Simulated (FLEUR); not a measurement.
**Energy mapping worked by hand: GdCu**

Aim: get Heisenberg couplings of GdCu from the energies of collinear orders, with pencil and paper, and test them on an order left out of the fit.

Main program and level: FLEUR MaX-R8.1; PBE with U = 6.7 eV, J = 0.7 eV on Gd f; all-electron FLAPW, Dirac cores, scalar-relativistic bands.

## 1. Starting point

It takes space group Pm-3m (No. 221, cubic). The conventional cell has a = 3.502 Å, b = 3.502 Å, c = 3.502 Å, α = 90.00°, β = 90.00°, γ = 90.00°. Nearest to Gd lie 8 Cu at 3.03 Å. Cu has 8 Gd at 3.03 Å nearest. Farther neighbours are not listed.

As a file:

```
Gd Cu
1.0
     3.50200    0.00000    0.00000
     0.00000    3.50200    0.00000
     0.00000    0.00000    3.50200
Gd Cu
1 1
Direct
  0.50000 0.50000 0.50000
  0.00000 0.00000 0.00000
```

## 2. The parallel order

All energies count from this run. The U counters the self-interaction that shrinks the moments of a localised shell.

The file n_mmp_mat seeds the f occupations with whole cubic orbitals by Hund's first rule, so that the U acts from the first pass. inpgen writes inp.xml from crystal.txt; cutoffs, mixing, functional, smearing and local orbitals are then set in the file. The k list default-1 (kpts.xml, not shown) is a Γ-centred 6×6×6 mesh; where the ranks do not divide the number of points, some are split in two of half the weight.

inp.xml reads:

```
<?xml version="1.0" encoding="UTF-8" standalone="no"?>
<fleurInput fleurInputVersion="0.39">
   <comment>
      GdCu
   </comment>
   <calculationSetup>
      <cutoffs Kmax="3.6" Gmax="10.8" GmaxXC="10.8" numbands="0"/>
      <scfLoop itmax="130" minDistance="0.0001" maxIterBroyd="15" imix="Anderson" alpha="0.05" precondParam="0.0" spinf="2.0" sdNocoIR="T"/>
      <coreElectrons ctail="T" frcor="F" kcrel="0" coretail_lmax="0"/>
      <xcFunctional name="pbe" relativisticCorrections="F"/>
      <magnetism jspins="2"/>
      <soc l_soc="F" theta="0.0" phi="0.0" spav="F"/>
      <expertModes spex="0" secvar="F"/>
      <geometryOptimization l_f="F" forcealpha="1.0" forcemix="BFGS" epsdisp="0.00001" epsforce="0.00001"/>
      <ldaU l_linMix="F" mixParam="0.05" spinf="1.0"/>
   </calculationSetup>
   <cell>
      <bzIntegration valenceElectrons="29.0" mode="hist" fermiSmearingEnergy="0.00293995">
         <kPointListSelection listName="default-1"/>
         <xi:include xmlns:xi="http://www.w3.org/2001/XInclude" href="kpts.xml"> </xi:include>
      </bzIntegration>
      <xi:include xmlns:xi="http://www.w3.org/2001/XInclude" href="sym.xml"> </xi:include>
      <bulkLattice scale="1.0">
         <bravaisMatrix>
            <row-1>    6.6178208883491996     0.0000000000000000     0.0000000000000000</row-1>
            <row-2>    0.0000000000000000     6.6178208883491996     0.0000000000000000</row-2>
            <row-3>    0.0000000000000000     0.0000000000000000     6.6178208883491996</row-3>
         </bravaisMatrix>
      </bulkLattice>
   </cell>
   <atomSpecies>
      <species name="Gadolinium7.001" element="Gd" atomicNumber="64">
         <mtSphere radius="2.79" gridPoints="923" logIncrement="0.014"/>
         <atomicCutoffs lmax="10" lnonsphr="8"/>
         <electronConfig flipSpins="F">
            <coreConfig>(1s1/2) (2s1/2) (2p1/2) (2p3/2) (3s1/2) (3p1/2) (3p3/2) (4s1/2) (3d3/2) (3d5/2) (4p1/2) (4p3/2) (4d3/2) (4d5/2)</coreConfig>
            <valenceConfig>(5s1/2) (5p1/2) (5p3/2) (6s1/2) (4f5/2) (4f7/2) (5d3/2) (5d5/2)</valenceConfig>
            <stateOccupation state="(4f5/2)" spinUp="2.5005" spinDown="0.4995"/>
            <stateOccupation state="(4f7/2)" spinUp="4.0" spinDown="0.0"/>
            <stateOccupation state="(5d3/2)" spinUp="0.4" spinDown="0.0"/>
            <stateOccupation state="(5d5/2)" spinUp="0.6" spinDown="0.0"/>
         </electronConfig>
         <energyParameters s="6" p="6" d="5" f="4"/>
         <ldaU l="3" U="6.7" J="0.7" l_amf="F"/>
         <lo type="SCLO" l="0" n="5" eDeriv="0"/>
         <lo type="SCLO" l="1" n="5" eDeriv="0"/>
      </species>
      <species name="Copper (Cu)" element="Cu" atomicNumber="29">
         <mtSphere radius="2.79" gridPoints="923" logIncrement="0.014"/>
         <atomicCutoffs lmax="10" lnonsphr="8"/>
         <electronConfig flipSpins="F">
            <coreConfig>(1s1/2) (2s1/2) (2p1/2) (2p3/2) (3s1/2) (3p1/2) (3p3/2)</coreConfig>
            <valenceConfig>(4s1/2) (3d3/2) (3d5/2)</valenceConfig>
            <stateOccupation state="(4s1/2)" spinUp="0.500000" spinDown="0.500000"/>
         </electronConfig>
         <energyParameters s="4" p="4" d="3" f="4"/>
      </species>
   </atomSpecies>
   <atomGroups>
      <atomGroup species="Gadolinium7.001">
         <relPos label="                   1">1.000/2.000 1.000/2.000 1.000/2.000</relPos>
         <force calculate="T" relaxXYZ="TTT"/>
      </atomGroup>
      <atomGroup species="Copper (Cu)">
         <relPos label="                   2">.0000000000 .0000000000 .0000000000</relPos>
         <force calculate="T" relaxXYZ="TTT"/>
      </atomGroup>
   </atomGroups>
   <output dos="F" band="F" slice="F">
      <bandDOS minEnergy="-.5*Htr" maxEnergy="0.5*Htr" sigma="0.015" storeEVData="T"/>
      <plotting iplot="0" polar="F">
         <plot TwoD="T" vec1="  1.0  0.0  0.0" vec2="  0.0  1.0  0.0" vec3="  0.0  0.0  1.0" zero="  0.0  0.0  0.0" file="plot"/>
      </plotting>
      <moessbauerParams electricFieldGradient="F" isomerShift="F" coreHyperfine="F" valenceHyperfine="F"/>
   </output>
</fleurInput>
```

crystal.txt reads:

```
GdCu
&input film=F cartesian=F /
3.50200000000  0.00000000000  0.00000000000
0.00000000000  3.50200000000  0.00000000000
0.00000000000  0.00000000000  3.50200000000
1.8897261246
1.0 1.0 1.0

2
64 0.50000000000  0.50000000000  0.50000000000 : 7.001
29 0.00000000000  0.00000000000  0.00000000000

&kpt div1=6 div2=6 div3=6 gamma=T /
```

Run with:

```
$ OMP_NUM_THREADS=1 inpgen -f crystal.txt > inpgen.log  # inp.xml is then edited as shown
$ OMP_NUM_THREADS=1 mpirun -n 4 fleur_MPI > fleur.log
```

Log:

```text
Welcome to FLEUR        (www.flapw.de)
      MaX-Release 8.1          (www.max-centre.eu)

 ========== k-point set info ==========
 Selected k-point list: default-1
 k-point list type: mesh
 6 x 6 x 6
 Number of k points: 20

 [... set-up left out ...]
 Iteration:     1   Distance:      35.49205880 me/bohr^3
 Iteration:     2   Distance:      22.79798691 me/bohr^3
 Iteration:     3   Distance:      21.03299794 me/bohr^3
 Iteration:     4   Distance:      22.16116581 me/bohr^3
 Iteration:     5   Distance:       9.13287051 me/bohr^3
[...]
[... left out ...]
            <freeEnergy value="-12935.6055889312"/>
            <extrapolationTo0K value="-12935.6049206781"/>
         </totalEnergy>
         [... left out ...]
         <ldaUDensityMatrixConvergence>
            <distance spin="1" distance="0.000000"/>
            <distance spin="2" distance="0.000000"/>
         </ldaUDensityMatrixConvergence>
         <densityConvergence units="me/bohr^3">
            <chargeDensity spin="1" distance="0.0000279136"/>
            <chargeDensity spin="2" distance="0.0000403643"/>
            <overallChargeDensity distance="0.0000627508"/>
            <spinDensity distance="0.0000296519"/>
         </densityConvergence>
      </iteration>
```

The job ended after 10 s (4 MPI ranks of AMD EPYC 9R45 (Zen 5), shared host; peak memory 0.28 GiB).

Spin moment in the muffin-tin sphere by atom:

```csv
atom,spin moment in the muffin-tin sphere (μB)
Gd1,7.15
Cu2,0.00
```

This step gave:

| Quantity | Value |
| --- | --- |
| free energy | -351995.7600 eV |
| program's band gap on this mesh (in a metal only a level spacing) | 0.02186 eV |
| magnetization | 7.266 μB |
| final state | ferromagnetic |

After 24 cycles the largest moment stands at 7.15 μB.

## 3. The orders used for the fit

The other orders were run with the same settings, on meshes that hold the same points. Free energies are divided by the number of Gd atoms; q is in fractions of the reciprocal vectors of the first run's cell.

```csv
order,atoms,mesh,free energy (eV),eV per Gd,largest moment (μB)
F +,2,6×6×6,-351995.7600,-351995.7600,7.15
"AF q=(0,1/2,1/2) +-",4,6×3×6,-703991.5657,-351995.7829,7.21
```

## 4. Counting neighbours

With E = −Σ J e_i·e_j over ordered pairs of unit vectors, turning a neighbour from parallel to opposed costs 2J a Gd atom. So an order lies 2 Σ n J over the parallel one, n being the opposed neighbours in each shell.

```csv
shell,distance (Å),neighbours,"opposed in AF q=(0,1/2,1/2) +-","opposed in AF q=(1/2,1/2,1/2) +-"
J1,3.50,6,4,6
J2,4.95,12,8,0
```

Only J1 is kept.

## 5. Solving

```
2 × 4 × J1 = -22.9 meV    (AF q=(0,1/2,1/2) +-)
J1 = -2.86 meV
```

## 6. The test

The couplings now give the orders that were left out:

```
2 × 6 × (-2.86) = -34.3 meV    (AF q=(1/2,1/2,1/2) +-)
```

The runs themselves:

```csv
order,atoms,mesh,free energy (eV),eV per Gd,largest moment (μB),over the parallel order (meV),foretold (meV)
"AF q=(1/2,1/2,1/2) +-",4,3×6×6,-703991.5179,-351995.7589,7.12,+1.1,-34.3
```

## 7. One more shell

One try is to add the next shell, though changing moments can also cause the miss. Both differences then fix both couplings, and no order is left for a test.

```
2 × 4 × J1 + 2 × 8 × J2 = -22.9 meV    (AF q=(0,1/2,1/2) +-)
2 × 6 × J1 = +1.1 meV    (AF q=(1/2,1/2,1/2) +-)
J1 = +0.09 meV
J2 = -1.48 meV
```

## 8. Summary of results

| Item | Value |
| --- | --- |
| effective coupling of the reversed pairs, counted on J1 (Gd–Gd at 3.50 Å) | -2.86 meV |
| largest miss on the orders left out | 35 meV |
| J1 with two shells | 0.09 meV |
| J2 with two shells | -1.48 meV |

The model misses the order left out by 35 meV, 155 % of the largest distance from the parallel order, so it fails: these couplings alone don't describe the crystal. With the next shell added the couplings are J1 = +0.09 and J2 = -1.48 meV, untested. The largest moments of the orders differ by 1.1 % of the greatest. One difference fixes one number: it sums all reversed shells and need not be the coupling of the nearest one, even in sign. The f shell is half filled, so the spin-only picture is fair.

[Logs and program files are shortened in this print: banners, set-up blocks, solver, clock and traceback lines can be left out without a mark of their own.]

[Logs are printed without paths, hosts, clocks, repeated set-up lines and the standing remarks that a program may print on its own settings, such as how far it seeks lower states.]

[Hosts, paths, dates, database ids (printed as entryN), source tags and the programs' standing remarks are cut or masked in the printed files.]

[Where a cell is said to come from a database of computed structures, the database is the Materials Project.]
